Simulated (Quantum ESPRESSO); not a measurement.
**NiS: which magnetic order is lowest**

Wanted: the moments of NiS and the energy of each order that was tried.

Method: LDA with U = 6 eV on Ni d (ortho-atomic projectors); plane waves with GBRV 1.5 LDA potentials, no spin-orbit coupling, in Quantum ESPRESSO 7.5.

This is a report of a sequence of runs, with most program output left out.

### 1. Set-up

Symmetry: P6_3mc, No. 186, hexagonal system. Conventional cell: a = 3.446 Å, b = 3.446 Å, c = 5.405 Å, α = 90.00°, β = 90.00°, γ = 120.00°. Nearest to Ni lie 6 S at 2.33 to 2.48 Å. S has 6 Ni at 2.33 to 2.48 Å nearest. Farther neighbours and most contacts between anions are not listed.

The cell comes from the Crystallography Open Database.

### 2. Start 1: ferro ++

The signs are those of the starting moments on the seeded atoms, the atoms that are given a moment.

Input file pw.in:

```
&CONTROL
  calculation = 'scf'
  prefix = 'pwscf'
  outdir = './tmp'
  pseudo_dir = './pseudo'
  disk_io = 'nowf'
/
&SYSTEM
  ibrav = 0
  celldm(1) = 8
  nat = 4
  ntyp = 2
  ecutwfc = 40
  ecutrho = 280
  nbnd = 35
  occupations = 'smearing'
  smearing = 'fd'
  degauss = 0.00367493
  nspin = 2
  starting_magnetization(1) = 0.1111
  starting_magnetization(2) = 0
/
&ELECTRONS
  conv_thr = 8d-09
  electron_maxstep = 150
  mixing_beta = 0.3
/
ATOMIC_SPECIES
Ni     58.6934 ni_lda_v1.4.uspp.F.UPF
S      32.0600 s_lda_v1.4.uspp.F.UPF
CELL_PARAMETERS alat
   0.8139050418763    0.0000000000000    0.0000000000000
  -0.4069525209382    0.7048624425379    0.0000000000000
   0.0000000000000    0.0000000000000    1.2767462129503
ATOMIC_POSITIONS crystal
Ni      0.0000000000    0.0000000000    0.0000000000
Ni      0.0000000000    0.0000000000    0.5000000000
S       0.3333333333    0.6666666667    0.2750000000
S       0.6666666667    0.3333333333    0.7750000000
K_POINTS automatic
8 8 4 0 0 0
HUBBARD {ortho-atomic}
U Ni-3d 6.0000
```

Run with:

```sh
OMP_NUM_THREADS=1 mpirun -n 2 pw.x -nk 2 -in pw.in > pw.out
```

The job ended after 1.8 min (2 MPI ranks of Arm Neoverse V2, shared host; peak memory 0.29 GiB; 3.6 min of CPU time).

The spin moment in the atom's sphere vanishes on all atoms.

Read from the output:

* smearing term TS: 0.02174 eV
* magnetization: 0 μB
* absolute magnetization: 0 μB
* final state: non-magnetic

Valence density in the ac plane at fractional y = 0.000, with atoms of Ni within 0.2 Å of it. It is the smooth field of the valence electrons, not physical close to the nuclei.

Values in e/Å³, 21 rows by 14 columns, each cell a mean:
```
34 21  6  1  0  0  0  0  0  0  0  2  8 25
12  7  2  1  0  0  0  0  0  0  0  1  3  8
 2  1  1  0  0  0  0  0  0  0  0  0  1  1
 0  0  0  0  0  0  0  0  0  0  0  0  0  0
 0  0  0  0  0  0  0  0  0  0  0  0  0  0
 0  0  0  0  0  0  0  0  0  0  0  0  0  0
 0  0  0  0  0  0  0  0  0  0  0  0  0  0
 3  2  1  0  0  0  0  0  0  0  0  0  1  2
15  9  3  1  0  0  0  0  0  0  0  1  3 10
37 25  7  1  0  0  0  0  0  0  0  2 10 29
38 28  8  1  0  0  0  0  0  0  0  2 11 32
23 14  4  1  0  0  0  0  0  0  0  1  5 16
 4  3  1  0  0  0  0  0  0  0  0  1  1  3
 1  1  0  0  0  0  0  0  0  0  0  0  0  1
 0  0  0  0  0  0  0  0  0  0  0  0  0  0
 0  0  0  0  0  0  0  0  0  0  0  0  0  0
 0  0  0  0  0  0  0  0  0  0  0  0  0  0
 1  1  0  0  0  0  0  0  0  0  0  0  1  1
 6  4  1  1  0  0  0  0  0  0  0  1  2  5
28 17  5  1  0  0  0  0  0  0  0  1  7 20
38 29  9  1  0  0  0  0  0  0  0  2 12 33
```
Columns run along a (3.4 Å), rows up along c (5.4 Å). Atoms in or near the plane, at fractional coordinates: Ni at (0.00, 0.00), Ni at (0.00, 0.50).

### 3. Start 2: antiferro +−

pw.in: that of step 2 with these lines changed.

```diff
@@ -11,6 +11,6 @@
   nat = 4
-  ntyp = 2
+  ntyp = 3
   ecutwfc = 40
   ecutrho = 280
-  nbnd = 35
+  nbnd = 33
   occupations = 'smearing'
@@ -20,3 +20,4 @@
   starting_magnetization(1) = 0.1111
-  starting_magnetization(2) = 0
+  starting_magnetization(2) = -0.1111
+  starting_magnetization(3) = 0
 /
@@ -28,3 +29,4 @@
 ATOMIC_SPECIES
-Ni     58.6934 ni_lda_v1.4.uspp.F.UPF
+Ni1    58.6934 ni_lda_v1.4.uspp.F.UPF
+Ni2    58.6934 ni_lda_v1.4.uspp.F.UPF
 S      32.0600 s_lda_v1.4.uspp.F.UPF
@@ -35,4 +37,4 @@
 ATOMIC_POSITIONS crystal
-Ni      0.0000000000    0.0000000000    0.0000000000
-Ni      0.0000000000    0.0000000000    0.5000000000
+Ni1     0.0000000000    0.0000000000    0.0000000000
+Ni2     0.0000000000    0.0000000000    0.5000000000
 S       0.3333333333    0.6666666667    0.2750000000
@@ -42,2 +44,3 @@
 HUBBARD {ortho-atomic}
-U Ni-3d 6.0000
+U Ni1-3d 6.0000
+U Ni2-3d 6.0000
```

Wall time 74 s (2 MPI ranks); peak memory 0.31 GiB; 2.5 min of CPU time.

Spin moment in the atom's sphere by atom:

| atom | spin moment in the atom's sphere (μB) |
| --- | --- |
| Ni1 | 1.30 |
| Ni2 | -1.30 |
| S3 | -0.02 |
| S4 | 0.02 |

Read from the output:

* smearing term TS: 1.79e-5 eV
* magnetization: 0 μB
* absolute magnetization: 2.948 μB
* final state: antiferromagnetic

Spin density in the ac plane at fractional y = 0.000, with atoms of Ni within 0.2 Å of it.

Values in e/Å³, 21 rows by 14 columns, each cell a mean:
```
 2.5  2.0  0.6  0.1  0.0  0.0  0.0  0.0  0.0  0.0  0.0  0.1  0.8  2.4
 0.2  0.5  0.2  0.0  0.0  0.0  0.0  0.0  0.0  0.0  0.0  0.1  0.3  0.5
 0.0  0.0  0.0  0.0  0.0  0.0  0.0  0.0  0.0  0.0  0.0  0.0  0.0  0.0
 0.0  0.0  0.0  0.0  0.0  0.0  0.0  0.0  0.0  0.0  0.0  0.0  0.0  0.0
 0.0  0.0  0.0  0.0  0.0  0.0  0.0  0.0  0.0  0.0  0.0  0.0  0.0  0.0
 0.0  0.0  0.0  0.0  0.0  0.0  0.0  0.0  0.0  0.0  0.0  0.0  0.0  0.0
 0.0  0.0  0.0  0.0  0.0  0.0  0.0  0.0  0.0  0.0  0.0  0.0  0.0  0.0
 0.0 -0.1 -0.1  0.0  0.0  0.0  0.0  0.0  0.0  0.0  0.0  0.0 -0.1 -0.1
-0.3 -0.6 -0.3 -0.1  0.0  0.0  0.0  0.0  0.0  0.0  0.0 -0.1 -0.4 -0.7
-3.2 -2.2 -0.6 -0.1  0.0  0.0  0.0  0.0  0.0  0.0  0.0 -0.1 -0.8 -2.6
-3.9 -2.4 -0.6 -0.1  0.0  0.0  0.0  0.0  0.0  0.0  0.0 -0.1 -0.7 -2.9
-1.0 -1.2 -0.4 -0.1  0.0  0.0  0.0  0.0  0.0  0.0  0.0 -0.1 -0.6 -1.3
 0.0 -0.1 -0.1  0.0  0.0  0.0  0.0  0.0  0.0  0.0  0.0  0.0 -0.1 -0.1
 0.0  0.0  0.0  0.0  0.0  0.0  0.0  0.0  0.0  0.0  0.0  0.0  0.0  0.0
 0.0  0.0  0.0  0.0  0.0  0.0  0.0  0.0  0.0  0.0  0.0  0.0  0.0  0.0
 0.0  0.0  0.0  0.0  0.0  0.0  0.0  0.0  0.0  0.0  0.0  0.0  0.0  0.0
 0.0  0.0  0.0  0.0  0.0  0.0  0.0  0.0  0.0  0.0  0.0  0.0  0.0  0.0
 0.0  0.0  0.0  0.0  0.0  0.0  0.0  0.0  0.0  0.0  0.0  0.0  0.0  0.0
 0.1  0.3  0.2  0.0  0.0  0.0  0.0  0.0  0.0  0.0  0.0  0.1  0.2  0.3
 1.5  1.5  0.5  0.1  0.0  0.0  0.0  0.0  0.0  0.0  0.0  0.1  0.7  1.7
 4.0  2.3  0.5  0.1  0.0  0.0  0.0  0.0  0.0  0.0  0.0  0.1  0.7  2.9
```
Columns run along a (3.4 Å), rows up along c (5.4 Å). Atoms in or near the plane, at fractional coordinates: Ni at (0.00, 0.00), Ni at (0.00, 0.50).

Valence density in the ac plane at fractional y = 0.000, with atoms of Ni within 0.2 Å of it. It is the smooth field of the valence electrons, not physical close to the nuclei.

Values in e/Å³, 21 rows by 14 columns, each cell a mean:
```
34 21  6  1  0  0  0  0  0  0  0  2  8 25
12  7  2  1  0  0  0  0  0  0  0  1  3  8
 2  1  1  0  0  0  0  0  0  0  0  0  1  1
 0  0  0  0  0  0  0  0  0  0  0  0  0  0
 0  0  0  0  0  0  0  0  0  0  0  0  0  0
 0  0  0  0  0  0  0  0  0  0  0  0  0  0
 0  0  0  0  0  0  0  0  0  0  0  0  0  0
 3  2  1  0  0  0  0  0  0  0  0  0  1  2
15  9  3  1  0  0  0  0  0  0  0  1  3 10
37 25  7  1  0  0  0  0  0  0  0  2 10 29
39 28  8  1  0  0  0  0  0  0  0  2 11 32
24 14  4  1  0  0  0  0  0  0  0  1  5 16
 4  3  1  0  0  0  0  0  0  0  0  1  1  3
 1  1  0  0  0  0  0  0  0  0  0  0  0  1
 0  0  0  0  0  0  0  0  0  0  0  0  0  0
 0  0  0  0  0  0  0  0  0  0  0  0  0  0
 0  0  0  0  0  0  0  0  0  0  0  0  0  0
 1  1  0  0  0  0  0  0  0  0  0  0  1  1
 7  4  1  0  0  0  0  0  0  0  0  1  2  4
29 17  5  1  0  0  0  0  0  0  0  1  6 20
38 29  9  1  0  0  0  0  0  0  0  2 12 34
```
Columns run along a (3.4 Å), rows up along c (5.4 Å). Atoms in or near the plane, at fractional coordinates: Ni at (0.00, 0.00), Ni at (0.00, 0.50).

### 4. Run 3, typed as antiferro q=(0,1/2,0) +−−+

This order needs a doubled cell of 8 atoms. The wavevector q is in fractions of the reciprocal vectors of the crystal's primitive cell, as the cells of these inputs are built from it; moments change sign between cells as cos(2π q·R).

Input file pw.in:

```
&CONTROL
  calculation = 'scf'
  prefix = 'pwscf'
  outdir = './tmp'
  pseudo_dir = './pseudo'
  disk_io = 'nowf'
/
&SYSTEM
  ibrav = 0
  celldm(1) = 8
  nat = 8
  ntyp = 3
  ecutwfc = 40
  ecutrho = 280
  nbnd = 61
  occupations = 'smearing'
  smearing = 'fd'
  degauss = 0.00367493
  nspin = 2
  starting_magnetization(1) = 0.1111
  starting_magnetization(2) = -0.1111
  starting_magnetization(3) = 0
/
&ELECTRONS
  conv_thr = 1.6d-08
  electron_maxstep = 150
  mixing_beta = 0.3
/
ATOMIC_SPECIES
Ni1    58.6934 ni_lda_v1.4.uspp.F.UPF
Ni2    58.6934 ni_lda_v1.4.uspp.F.UPF
S      32.0600 s_lda_v1.4.uspp.F.UPF
CELL_PARAMETERS alat
   0.8139050418763    0.0000000000000    0.0000000000000
  -0.8139050418763    1.4097248850759    0.0000000000000
   0.0000000000000    0.0000000000000    1.2767462129503
ATOMIC_POSITIONS crystal
Ni1     0.0000000000    0.0000000000    0.0000000000
Ni2     0.0000000000    0.5000000000    0.0000000000
Ni2     0.0000000000    0.0000000000    0.5000000000
Ni1     0.0000000000    0.5000000000    0.5000000000
S       0.3333333333    0.3333333334    0.2750000000
S       0.3333333333    0.8333333333    0.2750000000
S       0.6666666667    0.1666666666    0.7750000000
S       0.6666666667    0.6666666666    0.7750000000
K_POINTS automatic
8 4 4 0 0 0
HUBBARD {ortho-atomic}
U Ni1-3d 6.0000
U Ni2-3d 6.0000
```

The job ended after 6.4 min (2 MPI ranks; peak memory 0.68 GiB; 13 min of CPU time).

Spin moment in the atom's sphere by atom:

| atom | spin moment in the atom's sphere (μB) |
| --- | --- |
| Ni1 | 1.38 |
| Ni2 | -1.38 |
| Ni3 | -1.38 |
| Ni4 | 1.38 |
| S5 | 0.00 |
| S6 | 0.00 |
| S7 | 0.00 |
| S8 | 0.00 |

Numbers from this step:

- smearing term TS: 2.02e-4 eV
- magnetization: 0 μB
- absolute magnetization: 6.102 μB
- final state: antiferromagnetic

### 5. Start 4: antiferro q=(0,0,1/2) +−+−

The cell is doubled to 8 atoms to hold this order.

Input file pw.in:

```
&CONTROL
  calculation = 'scf'
  prefix = 'pwscf'
  outdir = './tmp'
  pseudo_dir = './pseudo'
  disk_io = 'nowf'
/
&SYSTEM
  ibrav = 0
  celldm(1) = 8
  nat = 8
  ntyp = 3
  ecutwfc = 40
  ecutrho = 280
  nbnd = 61
  occupations = 'smearing'
  smearing = 'fd'
  degauss = 0.00367493
  nspin = 2
  starting_magnetization(1) = 0.1111
  starting_magnetization(2) = -0.1111
  starting_magnetization(3) = 0
/
&ELECTRONS
  conv_thr = 1.6d-08
  electron_maxstep = 150
  mixing_beta = 0.3
/
ATOMIC_SPECIES
Ni1    58.6934 ni_lda_v1.4.uspp.F.UPF
Ni2    58.6934 ni_lda_v1.4.uspp.F.UPF
S      32.0600 s_lda_v1.4.uspp.F.UPF
CELL_PARAMETERS alat
   0.8139050418763    0.0000000000000    0.0000000000000
  -0.4069525209382    0.7048624425379    0.0000000000000
   0.0000000000000    0.0000000000000    2.5534924259006
ATOMIC_POSITIONS crystal
Ni1     0.0000000000    0.0000000000    0.0000000000
Ni2     0.0000000000    0.0000000000    0.5000000000
Ni1     0.0000000000    0.0000000000    0.2500000000
Ni2     0.0000000000    0.0000000000    0.7500000000
S       0.3333333333    0.6666666667    0.1375000000
S       0.3333333333    0.6666666667    0.6375000000
S       0.6666666667    0.3333333333    0.3875000000
S       0.6666666667    0.3333333333    0.8875000000
K_POINTS automatic
8 8 2 0 0 0
HUBBARD {ortho-atomic}
U Ni1-3d 6.0000
U Ni2-3d 6.0000
```

It took 3.8 min on 2 MPI ranks; peak memory 0.54 GiB; 7.5 min of CPU time.

Numbers from this step:

```yaml
smearing_term_ts: 0.001993 eV
magnetization: 0 μB
absolute_magnetization: 6.459 μB
final_state: antiferromagnetic
largest_moment: 1.365 μB
```

### 6. Start 5: no spin polarisation

Input file pw.in:

```
&CONTROL
  calculation = 'scf'
  prefix = 'pwscf'
  outdir = './tmp'
  pseudo_dir = './pseudo'
  disk_io = 'nowf'
/
&SYSTEM
  ibrav = 0
  celldm(1) = 8
  nat = 4
  ntyp = 2
  ecutwfc = 40
  ecutrho = 280
  nbnd = 33
  occupations = 'smearing'
  smearing = 'fd'
  degauss = 0.00367493
/
&ELECTRONS
  conv_thr = 8d-09
  electron_maxstep = 150
  mixing_beta = 0.3
/
ATOMIC_SPECIES
Ni     58.6934 ni_lda_v1.4.uspp.F.UPF
S      32.0600 s_lda_v1.4.uspp.F.UPF
CELL_PARAMETERS alat
   0.8139050418763    0.0000000000000    0.0000000000000
  -0.4069525209382    0.7048624425379    0.0000000000000
   0.0000000000000    0.0000000000000    1.2767462129503
ATOMIC_POSITIONS crystal
Ni      0.0000000000    0.0000000000    0.0000000000
Ni      0.0000000000    0.0000000000    0.5000000000
S       0.3333333333    0.6666666667    0.2750000000
S       0.6666666667    0.3333333333    0.7750000000
K_POINTS automatic
8 8 4 0 0 0
HUBBARD {ortho-atomic}
U Ni-3d 6.0000
```

Wall time 32 s (2 MPI ranks); peak memory 0.24 GiB.

Numbers from this step:

```yaml
smearing_term_ts: 0.02174 eV
final_state: non-magnetic (no spin polarisation)
```

### 7. A faulty input

One input was spoiled on purpose, to see how the program answers.

Input file pw.in:

```
&CONTROL
  calculation = 'scf'
  prefix = 'pwscf'
  outdir = './tmp'
  pseudo_dir = './pseudo'
  disk_io = 'nowf'
/
&SYSTEM
  ibrav = 0
  nat = 4
  ntyp = 2
  ecutwfc = 40
  ecutrho = 280
  nbnd = 35
  occupations = 'smearing'
  smearing = 'fd'
  degauss = 0.00367493
  nspin = 2
  starting_magnetization(1) = 0.1111
  starting_magnetization(2) = 0
/
&ELECTRONS
  conv_thr = 8d-09
  electron_maxstep = 75
  mixing_beta = 0.3
/
ATOMIC_SPECIES
Ni     58.6934 ni_lda_v1.4.uspp.F.UPF
S      32.0600 s_lda_v1.4.uspp.F.UPF
CELL_PARAMETERS angstrom
   3.4456000000    0.0000000000    0.0000000000
  -1.7228000000    2.9839771313    0.0000000000
   0.0000000000    0.0000000000    5.4050000000
ATOMIC_POSITIONS crystal
Ni      0.0000000000    0.0000000000    0.0000000000
Ni      0.0000000000    0.0000000000    0.5000000000
S       0.3333333333    0.6666666667    0.2750000000
S       0.6666666667    0.3333333333    0.7750000000
K_POINTS automatic
1 1 1 0 0 0
HUBBARD {ortho-atomic}
U Ni-3d 6.0000
```

Run with:

```sh
OMP_NUM_THREADS=1 mpirun -n 2 pw.x -in pw.in > pw.out
```

The job ended after 6.4 s (2 MPI ranks; peak memory 0.21 GiB).

Convergence was reached, yet the input spoils the result.

The fault in the input: one k-point for a small cell.

### 8. Energies of the orders

An order is kept where moments of 0.15 μB or more survive with the typed signs; meshes match where a doubled cell samples the same k points as the first cell.

Orders:

| start | final state | typed order kept | energy over the lowest (meV a seeded atom) | largest site moment (μB) | net moment (μB a cell of the first run) | mesh matched | CPU time (s) |
| --- | --- | --- | --- | --- | --- | --- | --- |
| ferro ++ | non-magnetic | no | 553.2 | 0 | 0 | yes | 214.2 |
| antiferro +- | antiferromagnetic | yes | 0 | 1.298 | 0 | yes | 148.8 |
| antiferro q=(0,1/2,0) +--+ | antiferromagnetic | yes | 119.6 | 1.378 | 0 | yes | 768.5 |
| antiferro q=(0,0,1/2) +-+- | antiferromagnetic | yes | 98 | 1.365 | 0 | yes | 453 |
| no spin polarisation | non-magnetic | - | 553.2 | 0 | 0 | yes | 64.04 |

### 9. The lowest state again, with its states saved

Input file pw.in:

```
&CONTROL
  calculation = 'scf'
  prefix = 'pwscf'
  outdir = './tmp'
  pseudo_dir = './pseudo'
  disk_io = 'low'
/
&SYSTEM
  ibrav = 0
  celldm(1) = 8
  nat = 4
  ntyp = 3
  ecutwfc = 40
  ecutrho = 280
  nbnd = 37
  occupations = 'smearing'
  smearing = 'fd'
  degauss = 0.00367493
  nspin = 2
  starting_magnetization(1) = 0.1111
  starting_magnetization(2) = -0.1111
  starting_magnetization(3) = 0
/
&ELECTRONS
  conv_thr = 8d-09
  electron_maxstep = 150
  mixing_beta = 0.3
/
ATOMIC_SPECIES
Ni1    58.6934 ni_lda_v1.4.uspp.F.UPF
Ni2    58.6934 ni_lda_v1.4.uspp.F.UPF
S      32.0600 s_lda_v1.4.uspp.F.UPF
CELL_PARAMETERS alat
   0.8139050418763    0.0000000000000    0.0000000000000
  -0.4069525209382    0.7048624425379    0.0000000000000
   0.0000000000000    0.0000000000000    1.2767462129503
ATOMIC_POSITIONS crystal
Ni1     0.0000000000    0.0000000000    0.0000000000
Ni2     0.0000000000    0.0000000000    0.5000000000
S       0.3333333333    0.6666666667    0.2750000000
S       0.6666666667    0.3333333333    0.7750000000
K_POINTS automatic
8 8 4 0 0 0
HUBBARD {ortho-atomic}
U Ni1-3d 6.0000
U Ni2-3d 6.0000
```

Run with:

```sh
OMP_NUM_THREADS=1 mpirun -n 2 pw.x -nk 2 -in pw.in > pw.out
```

It took 76 s on 2 MPI ranks; peak memory 0.31 GiB.

Read from the output:

| Item | Value |
| --- | --- |
| smearing term TS | 1.79e-5 eV |
| magnetization | 0 μB |
| absolute magnetization | 2.948 μB |
| final state | antiferromagnetic |
| largest moment | 1.298 μB |

### 10. Another way to count moments

projwfc.x projects the saved states on orthogonalised atomic orbitals of the pseudopotential files.

Wall time 1.8 s (2 MPI ranks); peak memory 0.09 GiB.

| atom | moment in the sphere (μB) | Löwdin moment (μB) | Löwdin charge (e) |
| --- | --- | --- | --- |
| Ni1 | 1.298 | 1.274 | 18.201 |
| Ni2 | -1.298 | -1.274 | 18.201 |
| S3 | -0.022 | -0.045 | 5.700 |
| S4 | 0.022 | 0.045 | 5.700 |

### 11. Occupations of the corrected shells in the lowest state

Occupations of the Hubbard shells:

| block | type | shell | spin | electrons | occupation numbers |
| --- | --- | --- | --- | --- | --- |
| 1 | Ni1 | 3d | up | 4.909 | 0.980 0.980 0.980 0.985 0.985 |
| 1 | Ni1 | 3d | down | 3.607 | 0.340 0.340 0.969 0.979 0.979 |
| 2 | Ni2 | 3d | up | 3.607 | 0.340 0.340 0.969 0.979 0.979 |
| 2 | Ni2 | 3d | down | 4.909 | 0.980 0.980 0.980 0.985 0.985 |

### 12. Results

| Item | Value |
| --- | --- |
| lowest state found | antiferromagnetic (from antiferro +-) |
| largest site moment | 1.30 μB |
| next state with moments | antiferromagnetic, 98.0 meV a seeded atom higher |
| state without moments (under the same U) | 553 meV a seeded atom higher |

What this shows: Under a U the spinless run pays the Hubbard penalty of a partly filled shell, so its energy overstates what forming the moments gains. 1 start lost its moments. The largest moment reads 1.30 μB in the sphere and 1.27 μB by Löwdin projection; a site moment hangs on how space is shared out. Only these 5 starts were compared; other wavevectors, canted and longer-period orders were not. In another run degenerate orbitals of a corrected shell are partly filled, so under the U its energy may be too high.

[Logs and program files are shortened in this print: banners, set-up blocks, solver, clock and traceback lines can be left out without a mark of their own.]

[Logs are printed without paths, hosts, clocks, repeated set-up lines and the standing remarks that a program may print on its own settings, such as how far it seeks lower states.]

[Hosts, paths, dates, database ids (printed as entryN), source tags and the programs' standing remarks are cut or masked in the printed files.]

[Where a cell is said to come from a database of computed structures, the database is the Materials Project.]
